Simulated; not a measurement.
# BiTeI (P3m1): from the cell to its phonons

Wanted: phonon frequencies of BiTeI (P3m1) and what follows from them.

Program: an electronic-structure code. Level of theory: DFT PBEsol, scalar-relativistic, plane waves, PAW. Results are calculated unless marked as measured.

The experiments to compare with:

“Enhanced Thermoelectric Performance in Cu-Intercalated BiTeI by Compensation Weakening Induced Mobility Improvement” (2015, pmc:4585808) quotes from earlier work for BiTeI, layered trigonal BiTeI (undoped BiTeI, literature reference): lattice constant a (a = b, hexagonal cell) 4.3392 Å [literature value used as input for the cell refinement; measurement temperature not given]; lattice constant c (c, hexagonal cell) 6.854 Å [literature value used as input for the cell refinement; measurement temperature not given].

For BiTeI, trigonal polar layered (single crystal, n-type about 5e19 cm-3), “Temperature dependent infrared spectroscopy of the Rashba spin-splitting semiconductor BiTeI” (2012, arxiv:1209.1656) gives, by infrared reflectance, Kramers-Kronig: band gap (onset of interband transitions in optical conductivity (n-type …) 0.38 eV [absorption edge onset in n-type crystal with Fermi level in conduction band; may differ …].

“Infrared and Raman spectroscopy measurements of a transition in the crystal structure and a closing of the energy gap of BiTeI under pressure” (2013, arxiv:1305.5485) reports for BiTeI, trigonal layered ambient-pressure phase, by polarised Raman spectroscopy (floating-zone single crystal): Raman mode (A1(1)) 94 cm⁻¹; Raman mode 102 cm⁻¹ [one of two E modes expected by symmetry; the other is not reported here]; Raman mode (A1(2)) 150 cm⁻¹.

### Step 1. The structure

It takes space group P3m1 (No. 156, trigonal). The conventional cell has a = 4.396 Å, b = 4.396 Å, c = 7.223 Å, α = 90.00°, β = 90.00°, γ = 120.00°. Bi has 3 Te at 3.05 Å and 3 I at 3.29 Å nearest. Nearest to Te lie 3 Bi at 3.05 Å. I has 3 Bi at 3.29 Å nearest. Farther neighbours and most contacts between anions are not listed.

### Step 2. Bringing the structure to rest

Harmonic phonons are second derivatives at a point where the forces vanish, and they are wanted at zero stress, so atoms and cell are relaxed first.

input.yaml

```yaml
crystal:
  lattice:
    - [4.3956872641, 0.0, 0.0]
    - [-2.1978436321, 3.8067768378, 0.0]
    - [0.0, 0.0, 7.22271835]
  atoms:
    - { symbol: Bi, position: [0.0, 0.0, 0.92133509] }
    - { symbol: Te, position: [0.66666667, 0.33333333, 0.68687904] }
    - { symbol: I, position: [0.33333333, 0.66666667, 0.21108586] }
kpoints:
  mp_grid: { grid: [9, 9, 4] }
hamiltonian:
  xc: pbesol
scf:
  occupations: { method: gaussian, width: 0.02 }
output:
  forces: true
  stress: true
  eigenvalues: true
relax:
  adjacent_minimum: "off"
  f_tol: 0.005
  max_steps: 80
  cell: { stress_tol: 0.05 }
```

Run with:

```sh
$ dft run input.yaml --threads 8 --pin off --max-ram 14336MiB --backend cpu --events-out ev --progress --plain --runs-dir out
```

Numbers of over 12 decimals in the logs are rounded to 6 here.

What it wrote:

```text
Engine: dft, aarch64-unknown-linux-gnu
Pseudopotentials: kind: paw
Pseudopotential: Bi, paw, valence charge 15, recommended cutoff 420 eV (normal), Bi.paw
Pseudopotential: Te, paw, valence charge 16, recommended cutoff 420 eV (normal), Te.paw
Pseudopotential: I, paw, valence charge 17, recommended cutoff 420 eV (normal), I.paw
Functional definition: PBEsol
  exchange = pbesol_x
  correlation = pbesol_c
Crystal: 3 atoms, lattice volume = 120.861 Å³
Basis set: ecut = 420 eV, 2347 PW (Γ), exchange–correlation on 60×60×100 points (8 copies of the dense FFT grid, shifted against one another)
Bands: 29, of which v1, the nominal top of the filled ones, is band 24 counted from 1 (23 counted from 0)
Symmetry: 6 space group operations
Space group: P3m1 (ITA 156), of the structure as read, at distance tolerance 4.9e-5 Å
k-points: 43 of 324 (time reversal used)
Non-local potential: Bi, projectors of the file, l = 0: 2, l = 1: 2, l = 2: 2, l = 3: 2
Non-local potential: Te, projectors of the file, l = 0: 2, l = 1: 2, l = 2: 2, l = 3: 2
Non-local potential: I, projectors of the file, l = 0: 2, l = 1: 2, l = 2: 2, l = 3: 2
PAW form: soft (Blöchl's): semilocal exchange-correlation on the pseudo side does not see the compensation charge
PAW frozen core: Bi, regenerated for the run's functional, and the local potential with it (the file was generated under x = pbe(κ = 0.804, μ = 0.219515), c = pbe(β = 0.066725))
PAW frozen core: Te, regenerated for the run's functional, and the local potential with it (the file was generated under x = pbe(κ = 0.804, μ = 0.219515), c = pbe(β = 0.066725))
PAW frozen core: I, regenerated for the run's functional, and the local potential with it (the file was generated under x = pbe(κ = 0.804, μ = 0.219515), c = pbe(β = 0.066725))
PAW one-centre angular grid: Bi, 590 points (default); XC on 64 Gauss nodes
PAW one-centre angular grid: Te, 590 points (default); XC on 64 Gauss nodes
PAW one-centre angular grid: I, 590 points (default); XC on 64 Gauss nodes
Initial density: superposition of atomic densities (neutral atoms: chi_scale 0, normalization atom), corrected by the library's trained network
Initial wavefunctions: pseudopotential atomic-orbital guess
Functional: x = pbesol(κ = 0.804, μ = 0.123457), c = pbesol(β = 0.046)
SCF iter   1: F=—  HF=-26576.817085 eV  |F-HF|=—  |Δ(HF+E_count)|=         —  Δρ=2.04e-3  dr2=1.09e-2  ethr=1.77e-3  ⟨swp⟩=8.8  Hψ=6398  notcnv=0
preconditioner: auto → Resta (q_TF=auto, 2.339 Å⁻¹)  ε∞=3.6  [insulator: Δε(μ)=1.224 eV  Ē_g=8.833 eV  σ=0.020 eV  W_gap=1.00  n_scr=22 (ndim 8)  ℏωp=14.3 eV  f_vac=0.096  D(μ)=0.00/eV (n_scr^D=0)  ε∞_Penn≈3.6]
SCF iter   2: F=—  HF=-26576.812712 eV  |F-HF|=—  |Δ(HF+E_count)|=   4.37e-3  Δρ=1.06e-3  dr2=1.31e-3  ethr=2.27e-5  ⟨swp⟩=3.0  Hψ=2698  notcnv=0  defer=43
SCF iter   3: F=—  HF=-26576.812835 eV  |F-HF|=—  |Δ(HF+E_count)|=   1.23e-4  Δρ=3.87e-4  dr2=1.86e-4  ethr=2.74e-6  ⟨swp⟩=2.8  Hψ=2354  notcnv=0  defer=43
SCF iter   4: F=—  HF=-26576.812933 eV  |F-HF|=—  |Δ(HF+E_count)|=   9.83e-5  Δρ=1.43e-4  dr2=3.16e-5  ethr=3.87e-7  ⟨swp⟩=2.0  Hψ=1453  notcnv=0  defer=43
SCF iter   5: F=—  HF=-26576.812966 eV  |F-HF|=—  |Δ(HF+E_count)|=   3.22e-5  Δρ=3.35e-5  dr2=2.86e-6  ethr=6.58e-8  ⟨swp⟩=2.0  Hψ=1517  notcnv=0  defer=43
SCF iter   6: F=—  HF=-26576.812967 eV  |F-HF|=—  |Δ(HF+E_count)|=   1.70e-6  Δρ=1.28e-5  dr2=2.92e-7  ethr=5.95e-9  ⟨swp⟩=2.0  Hψ=2002  notcnv=0  defer=43
SCF iter   7: F=-26576.812968 eV  HF=-26576.812968 eV  |F-HF|=5.82e-8  |Δ(HF+E_count)|=   5.76e-7  Δρ=3.18e-6  dr2=2.76e-8  ethr=2.08e-10  ⟨swp⟩=11.2  Hψ=6294  notcnv=0
SCF 1 converged in 7 iterations: F = -26576.812968 eV  dr2 = 2.76e-8
  greatest PAW one-centre occupation: 0.999 electrons in one spin orbital (limit 2), on the I atom at site 2 (counted from 0), in its partial waves of l = 2
relax step   1: F+E_penalty+E_count = -26576.81296791 eV  Δ(F+E_penalty+E_count) = +0.000e0 eV  max|allowed force component| = 1.408e-1 eV/Å  Δτ_max = 0.0000 Å  P = -1.214 GPa  Ω = 120.861 Å³  (7 SCF iters, dr2 threshold 1.00e-7 eV, accepted)
Crystal: 3 atoms, lattice volume = 114.695 Å³
Basis set: ecut = 420 eV, 2249 PW (Γ), exchange–correlation on 60×60×100 points (8 copies of the dense FFT grid, shifted against one another)
Initial density: handed on by an earlier stage of this run
Initial wavefunctions: those handed on with the density
iter 1 solved again at ethr=5.77e-5 eV; its pass at ethr=3.10e-3 eV (dr2=2.77e-2 eV) is discarded
SCF iter   1: F=—  HF=-26576.842330 eV  |F-HF|=—  |Δ(HF+E_count)|=         —  Δρ=2.53e-3  dr2=2.73e-2  ethr=5.77e-5  ⟨swp⟩=2.8  Hψ=8084  notcnv=0
preconditioner: auto → Resta (q_TF=auto, 2.360 Å⁻¹)  ε∞=3.7  [insulator: Δε(μ)=1.280 eV  Ē_g=8.945 eV  σ=0.020 eV  W_gap=1.00  n_scr=22 (ndim 8)  ℏωp=14.7 eV  f_vac=0.060  D(μ)=0.00/eV (n_scr^D=0)  ε∞_Penn≈3.7]
SCF iter   2: F=—  HF=-26576.835954 eV  |F-HF|=—  |Δ(HF+E_count)|=   6.38e-3  Δρ=9.14e-4  dr2=1.77e-3  ethr=5.69e-5  ⟨swp⟩=3.1  Hψ=1807  notcnv=0
SCF iter   3: F=—  HF=-26576.835800 eV  |F-HF|=—  |Δ(HF+E_count)|=   1.53e-4  Δρ=4.70e-4  dr2=2.50e-4  ethr=3.68e-6  ⟨swp⟩=2.0  Hψ=2444  notcnv=0
SCF iter   4: F=—  HF=-26576.835767 eV  |F-HF|=—  |Δ(HF+E_count)|=   3.30e-5  Δρ=1.54e-4  dr2=5.63e-5  ethr=5.21e-7  ⟨swp⟩=2.0  Hψ=2279  notcnv=0
SCF iter   5: F=—  HF=-26576.835761 eV  |F-HF|=—  |Δ(HF+E_count)|=   5.71e-6  Δρ=5.37e-5  dr2=4.51e-6  ethr=1.17e-7  ⟨swp⟩=2.4  Hψ=1770  notcnv=0
SCF iter   6: F=—  HF=-26576.835762 eV  |F-HF|=—  |Δ(HF+E_count)|=   7.25e-7  Δρ=1.44e-5  dr2=4.20e-7  ethr=9.40e-9  ⟨swp⟩=2.0  Hψ=2279  notcnv=0
SCF iter   7: F=-26576.835762 eV  HF=-26576.835762 eV  |F-HF|=5.64e-8  |Δ(HF+E_count)|=   2.00e-7  Δρ=5.16e-6  dr2=3.33e-8  ethr=6.25e-10  ⟨swp⟩=7.4  Hψ=5756  notcnv=0
SCF 2 converged in 7 iterations: F = -26576.835762 eV  dr2 = 3.33e-8
relax step   2: F+E_penalty+E_count = -26576.83576238 eV  Δ(F+E_penalty+E_count) = -2.279e-2 eV  max|allowed force component| = 5.891e-2 eV/Å  Δτ_max = 0.0411 Å  P = -0.020 GPa  Ω = 114.695 Å³  energy of the carried Pulay correction = +8.911e-4 eV  (7 SCF iters, dr2 threshold 3.00e-7 eV, accepted)
Crystal: 3 atoms, lattice volume = 112.710 Å³
Basis set: ecut = 420 eV, 2189 PW (Γ), exchange–correlation on 60×60×100 points (8 copies of the dense FFT grid, shifted against one another)
iter 1 solved again at ethr=8.29e-6 eV; its pass at ethr=3.10e-3 eV (dr2=3.98e-3 eV) is discarded
SCF iter   1: F=—  HF=-26576.840222 eV  |F-HF|=—  |Δ(HF+E_count)|=         —  Δρ=1.46e-3  dr2=3.96e-3  ethr=8.29e-6  ⟨swp⟩=2.1  Hψ=7946  notcnv=0
preconditioner: auto → Resta (q_TF=auto, 2.366 Å⁻¹)  ε∞=3.7  [insulator: Δε(μ)=1.214 eV  Ē_g=8.968 eV  σ=0.020 eV  W_gap=1.00  n_scr=22 (ndim 8)  ℏωp=14.8 eV  f_vac=0.048  D(μ)=0.00/eV (n_scr^D=0)  ε∞_Penn≈3.7]
SCF iter   2: F=—  HF=-26576.839226 eV  |F-HF|=—  |Δ(HF+E_count)|=   9.96e-4  Δρ=5.83e-4  dr2=3.29e-4  ethr=8.24e-6  ⟨swp⟩=2.0  Hψ=2494  notcnv=0
SCF iter   3: F=—  HF=-26576.839158 eV  |F-HF|=—  |Δ(HF+E_count)|=   6.79e-5  Δρ=2.20e-4  dr2=3.54e-5  ethr=6.85e-7  ⟨swp⟩=2.0  Hψ=2276  notcnv=0
SCF iter   4: F=—  HF=-26576.839159 eV  |F-HF|=—  |Δ(HF+E_count)|=   1.49e-6  Δρ=4.83e-5  dr2=5.42e-6  ethr=7.36e-8  ⟨swp⟩=2.0  Hψ=2265  notcnv=0
SCF iter   5: F=—  HF=-26576.839159 eV  |F-HF|=—  |Δ(HF+E_count)|=   3.64e-7  Δρ=1.54e-5  dr2=5.99e-7  ethr=1.13e-8  ⟨swp⟩=3.0  Hψ=2261  notcnv=0
SCF iter   6: F=-26576.839159 eV  HF=-26576.839159 eV  |F-HF|=2.53e-8  |Δ(HF+E_count)|=   1.43e-7  Δρ=5.97e-6  dr2=6.53e-8  ethr=4.52e-10  ⟨swp⟩=7.2  Hψ=5606  notcnv=0
SCF 3 converged in 6 iterations: F = -26576.839159 eV  dr2 = 6.53e-8
relax step   3: F+E_penalty+E_count = -26576.83915922 eV  Δ(F+E_penalty+E_count) = -3.397e-3 eV  max|allowed force component| = 4.768e-2 eV/Å  Δτ_max = 0.0360 Å  P = +0.047 GPa  Ω = 112.710 Å³  energy of the carried Pulay correction = +1.188e-3 eV  (6 SCF iters, dr2 threshold 2.17e-7 eV, accepted)
[...]
relax step   4: F+E_penalty+E_count = -26576.84130566 eV  Δ(F+E_penalty+E_count) = -2.146e-3 eV  max|allowed force component| = 2.315e-2 eV/Å  Δτ_max = 0.0246 Å  P = +0.160 GPa  Ω = 111.456 Å³  energy of the carried Pulay correction = +1.379e-3 eV  (6 SCF iters, dr2 threshold 1.42e-7 eV, accepted)
[...]
relax step   5: F+E_penalty+E_count = -26576.84155912 eV  Δ(F+E_penalty+E_count) = -2.535e-4 eV  max|allowed force component| = 2.170e-3 eV/Å  Δτ_max = 0.0028 Å  P = +0.004 GPa  Ω = 111.992 Å³  energy of the carried Pulay correction = +1.297e-3 eV  (5 SCF iters, dr2 threshold 8.54e-8 eV, accepted)
Basis set: ecut = 420 eV, 2213 PW (Γ), exchange–correlation on 60×60×96 points (8 copies of the dense FFT grid, shifted against one another)
Initial wavefunctions: pseudopotential atomic-orbital guess (no wavefunctions were taken with the density)
iter 1 solved again at ethr=4.15e-7 eV; its pass at ethr=3.10e-3 eV (dr2=1.99e-4 eV) is discarded
SCF iter   1: F=—  HF=-26576.840265 eV  |F-HF|=—  |Δ(HF+E_count)|=         —  Δρ=7.36e-5  dr2=1.06e-6  ethr=4.15e-7  ⟨swp⟩=3.3  Hψ=9899  notcnv=0
preconditioner: auto → Resta (q_TF=auto, 2.369 Å⁻¹)  ε∞=3.8  [insulator: Δε(μ)=1.152 eV  Ē_g=8.971 eV  σ=0.020 eV  W_gap=1.00  n_scr=22 (ndim 8)  ℏωp=14.9 eV  f_vac=0.045  D(μ)=0.00/eV (n_scr^D=0)  ε∞_Penn≈3.8]
SCF iter   2: F=—  HF=-26576.840269 eV  |F-HF|=—  |Δ(HF+E_count)|=   3.77e-6  Δρ=3.74e-5  dr2=2.79e-7  ethr=2.22e-9  ⟨swp⟩=2.1  Hψ=2283  notcnv=0
SCF iter   3: F=—  HF=-26576.840269 eV  |F-HF|=—  |Δ(HF+E_count)|=   1.95e-7  Δρ=5.40e-6  dr2=1.18e-8  ethr=5.81e-10  ⟨swp⟩=2.0  Hψ=1895  notcnv=0
SCF iter   4: F=—  HF=-26576.840269 eV  |F-HF|=—  |Δ(HF+E_count)|=   6.30e-9  Δρ=8.38e-7  dr2=2.21e-9  ethr=2.46e-11  ⟨swp⟩=2.0  Hψ=2046  notcnv=0
SCF iter   5: F=—  HF=-26576.840269 eV  |F-HF|=—  |Δ(HF+E_count)|=  1.46e-11  Δρ=3.68e-7  dr2=2.49e-10  ethr=4.60e-12  ⟨swp⟩=2.4  Hψ=1795  notcnv=0
SCF iter   6: F=—  HF=-26576.840269 eV  |F-HF|=—  |Δ(HF+E_count)|=  2.07e-10  Δρ=1.40e-7  dr2=4.61e-11  ethr=1.00e-12  ⟨swp⟩=2.0  Hψ=1492  notcnv=0
SCF iter   7: F=-26576.840269 eV  HF=-26576.840269 eV  |F-HF|=7.28e-12  |Δ(HF+E_count)|=  3.64e-11  Δρ=3.39e-8  dr2=1.59e-12  ethr=1.00e-12  ⟨swp⟩=7.9  Hψ=7226  notcnv=0
SCF 6 converged in 7 iterations: F = -26576.840269 eV  dr2 = 1.59e-12
relax step   6: F+E_penalty+E_count = -26576.84026936 eV  Δ(F+E_penalty+E_count) = +1.290e-3 eV  max|allowed force component| = 2.400e-3 eV/Å  Δτ_max = 0.0000 Å  P = +0.003 GPa  Ω = 111.992 Å³  stress off target by 8.82e-3 GPa  SCF on the basis re-selected at this cell (its energy is not comparable with the rows above)  (7 SCF iters)
basis re-selected at this cell: Δ(F+E_penalty+E_count) = +1.290e-3 eV, ΔP = -0.001 GPa vs the last step (what re-selecting the basis moved, of the pressure what is left beyond the Pulay correction that the steps carried, after the strain that the cell walked since its last selection, with what the two solves' SCF thresholds leave and, on support functions, any second-order correction that the steps lacked; it is no measure of the basis error at this ecutwfc). The dense FFT grid was sized anew with the basis: this SCF ran on 30×30×48 points, the steps before it on 30×30×50, so part of this shift can come from that change (see relax.cell in the input reference). [rest of the remark cut]
SCF converged after 7 iterations
Free energy (F): -26576.840269 eV
Harris-Foulkes:  -26576.840269 eV  (|F-HF|=7.28e-12)
Internal energy: -26576.840269 eV  (E = F + TS)
E sigma→0 (E₀):  -26576.840269 eV
Fermi energy:    7.751743 eV
--- Per-component energies (eV) ---
  E_band       = -777.620278
  E_kinetic    = 671.247309
  E_local      = -5006.585851  (includes V_loc(G=0)·N_el)
  E_nonlocal   = 166.286169
  E_hartree    = 2425.661100
  E_xc         = -401.055388
  E_vxc        = -376.831824  (∫ρ·V_xc dr)
  E_paw        = -19829.650459  (= ΣΔE_a)
  E_vpaw       = -1083.057655  (= ΣTr[D̂ρ^β])
  E_aug_tail   = -0.000628  (compensation charges beyond the density's cutoff)
  E_ewald      = -4603.619230
  E_core_change = 0.876709  (= ΣΔE_core)
  E_smearing   = -0.000000  (= −TS)
  E_closure    = 0.000000  (closes the sum)
  Σ components = -26576.840269   (vs F -26576.840269, Δ=0.00e0)
--- Forces (eV/Å), atoms counted from 1 ---
  atom   1  Bi    -0.00000000     0.00000000     0.00239953
  atom   2  Te     0.00000000    -0.00000000    -0.00118039
  atom   3  I     -0.00000000     0.00000000    -0.00121960
  max |Σ_I F_I| component: 4.64e-7 eV/Å
--- Stress (GPa, compression-positive) ---
        0.008822       0.000000       0.000000
        0.000000       0.008822       0.000000
        0.000000       0.000000      -0.008354
  P = ⅓ Tr σ = 0.0031 GPa (0.031 kbar)
--- Band table (eV; the first three rows and the last of 43) ---
  k-point 0: bands = [... 20 lower, 5.8335, 6.3294, 6.3294, 6.3716, 8.7764, 9.2842, 9.2842, 13.0218, ... 1 higher]
  k-point 1: bands = [... 20 lower, 5.7760, 6.4426, 6.4426, 6.8075, 8.5725, 9.1425, 9.1425, 12.8536, ... 1 higher]
  k-point 2: bands = [... 20 lower, 5.7325, 6.5469, 6.5469, 7.1755, 8.3280, 9.0013, 9.0013, 12.5853, ... 1 higher]
  k-point 42: bands = [... 20 lower, 3.4830, 6.1355, 6.3587, 6.7007, 9.0959, 9.6106, 10.0783, 13.8057, ... 1 higher]
--- Relaxed structure (5 steps of the walk, 5 accepted, 1 SCFs on fresh bases) ---
  F+E_penalty+E_count = -26576.84026936 eV   max|allowed force component| = 2.400e-3 eV/Å   (the final SCF, on the basis selected at the relaxed cell)
  cell:  # Å, volume = 111.9922 Å³
    - [4.335527, 2.847229405979182e-11, -9.950634876157298e-18]
    - [-2.167764, 3.754677, 4.9753174381352475e-18]
    - [-1.6350260788834444e-17, 0, 6.879759358453]
  atoms:
    - { symbol: Bi, position: [0, 0, 0.921550] }
    - { symbol: Te, position: [0.666667, 0.333333, 0.673760] }
    - { symbol: I, position: [0.333333, 0.666667, 0.223990] }
```

Wall time 28 s (8 threads of Arm Neoverse N1, shared host); peak memory 0.6 GiB; 3.4 min of CPU time.

Relaxation path:

```
step  energy less that of the first step (eV)  largest force component (eV/Å)  pressure (GPa)  volume (Å³)
   1                                   0.0000                          0.1408           -1.21       120.86
   2                                  -0.0228                          0.0589           -0.02       114.69
   3                                  -0.0262                          0.0477            0.05       112.71
   4                                  -0.0283                          0.0232            0.16       111.46
   5                                  -0.0286                          0.0022            0.00       111.99
  6*                                  -0.0273                          0.0024            0.00       111.99
```

Relaxation steps marked * repeat the geometry before them on a plane-wave basis chosen anew for their cell, so energy and pressure can jump there.

Forces are held to the 6 operations that the run works with; a distortion that breaks them can't arise in this run.

```
conventional cell, symmetrised  before  after  change
                         a (Å)   4.396  4.336  -1.4 %
                         b (Å)   4.396  4.336  -1.4 %
                         c (Å)   7.223  6.880  -4.7 %
              volume (Å³/atom)   40.29  37.33  -7.3 %
```

The atoms that moved most (Å, as changes of fractional coordinates times the final cell):

```
atom     dx     dy      dz  length
 Te2  0.000  0.000  -0.090   0.090
  I3  0.000  0.000   0.089   0.089
```

The relaxed structure:

```cif
data_structure
_symmetry_space_group_name_H-M 'P 1'
_symmetry_Int_Tables_number 1
_cell_length_a 4.3355
_cell_length_b 4.3355
_cell_length_c 6.8798
_cell_angle_alpha 90.000
_cell_angle_beta 90.000
_cell_angle_gamma 120.000
_cell_volume 111.99
loop_
_atom_site_label
_atom_site_type_symbol
_atom_site_fract_x
_atom_site_fract_y
_atom_site_fract_z
_atom_site_occupancy
Bi1 Bi 0.00000 0.00000 0.92155 1
Te2 Te 0.66667 0.33333 0.67376 1
I3 I 0.33333 0.66667 0.22399 1
```

This step gave:

```yaml
pressure: 0.003097 GPa
gap_on_the_k_mesh: 1.152 eV
volume_per_atom: 37.33 Å³
direct_gap_on_mesh: 1.152 eV
```

In this step the volume went from 40.29 to 37.33 Å³/atom.

### Step 3. Relaxing to small forces for the phonons

Phonons need a cell at rest on their own settings, so the relaxation is repeated with tight tolerances on forces and stress, using the mesh and the filling of the phonon run that follows.

input.yaml, the sections that differ from step 2:

```yaml
crystal:
  lattice:
    - [4.3355272458, 0.0, 0.0]
    - [-2.1677636229, 3.7546767337, 0.0]
    - [0.0, 0.0, 6.8797593585]
  atoms:
    - { symbol: Bi, position: [0.0, 0.0, 0.9215497747] }
    - { symbol: Te, position: [0.6666666667, 0.3333333333, 0.6737600272] }
    - { symbol: I, position: [0.3333333333, 0.6666666667, 0.2239901881] }
scf:
  occupations: { method: fixed }
relax:
  adjacent_minimum: "off"
  f_tol: 0.001
  max_steps: 60
  cell: { stress_tol: 0.01 }
# kpoints, hamiltonian, output: as in step 2
```

What it wrote:

```text
[...]
Crystal: 3 atoms, lattice volume = 111.992 Å³
Basis set: ecut = 420 eV, 2213 PW (Γ), exchange–correlation on 60×60×96 points (8 copies of the dense FFT grid, shifted against one another)
Bands: 29, of which v1, the nominal top of the filled ones, is band 24 counted from 1 (23 counted from 0)
Symmetry: 6 space group operations
[...]
k-points: 43 of 324 (time reversal used)
[...]
--- Relaxed structure (2 steps of the walk, 2 accepted, 1 SCFs on fresh bases) ---
[...]
cell:  # Å, volume = 112.0107 Å³
    - [4.336337, 0.0, 0]
    - [-2.168169, 3.755378, 0]
    - [0, 0, 6.878326]
  atoms:
    - { symbol: Bi, position: [0, 0, 0.921584] }
    - { symbol: Te, position: [0.666667, 0.333333, 0.673760] }
    - { symbol: I, position: [0.333333, 0.666667, 0.223956] }
[key lines of the parts left out:]
SCF converged after 8 iterations
Free energy (F): -26576.840271 eV
Fermi energy:    7.172567 eV
P = ⅓ Tr σ = -0.0027 GPa (-0.027 kbar)
```

Elapsed: 13 s, on 8 threads; peak memory 0.58 GiB; 95 s of CPU time.

Little changed from the start: no atom moved by 0.005 Å and no cell edge by 0.1 %.

This step gave:

```yaml
pressure: -0.002677 GPa
gap_on_the_k_mesh: 1.151 eV
volume_per_atom: 37.34 Å³
direct_gap_on_mesh: 1.151 eV
```

The largest force component left is 0.75 meV/Å and the pressure is -0.003 GPa, within the tolerances set. The cell now holds 37.34 Å³/atom.

[end of part 1 of 2]

[Logs are printed without paths, hosts, clocks, repeated set-up lines and the standing remarks that a program may print on its own settings, such as how far it seeks lower states.]

[Hosts, paths, dates, database ids (printed as entryN), source tags and the programs' standing remarks are cut or masked in the printed files.]
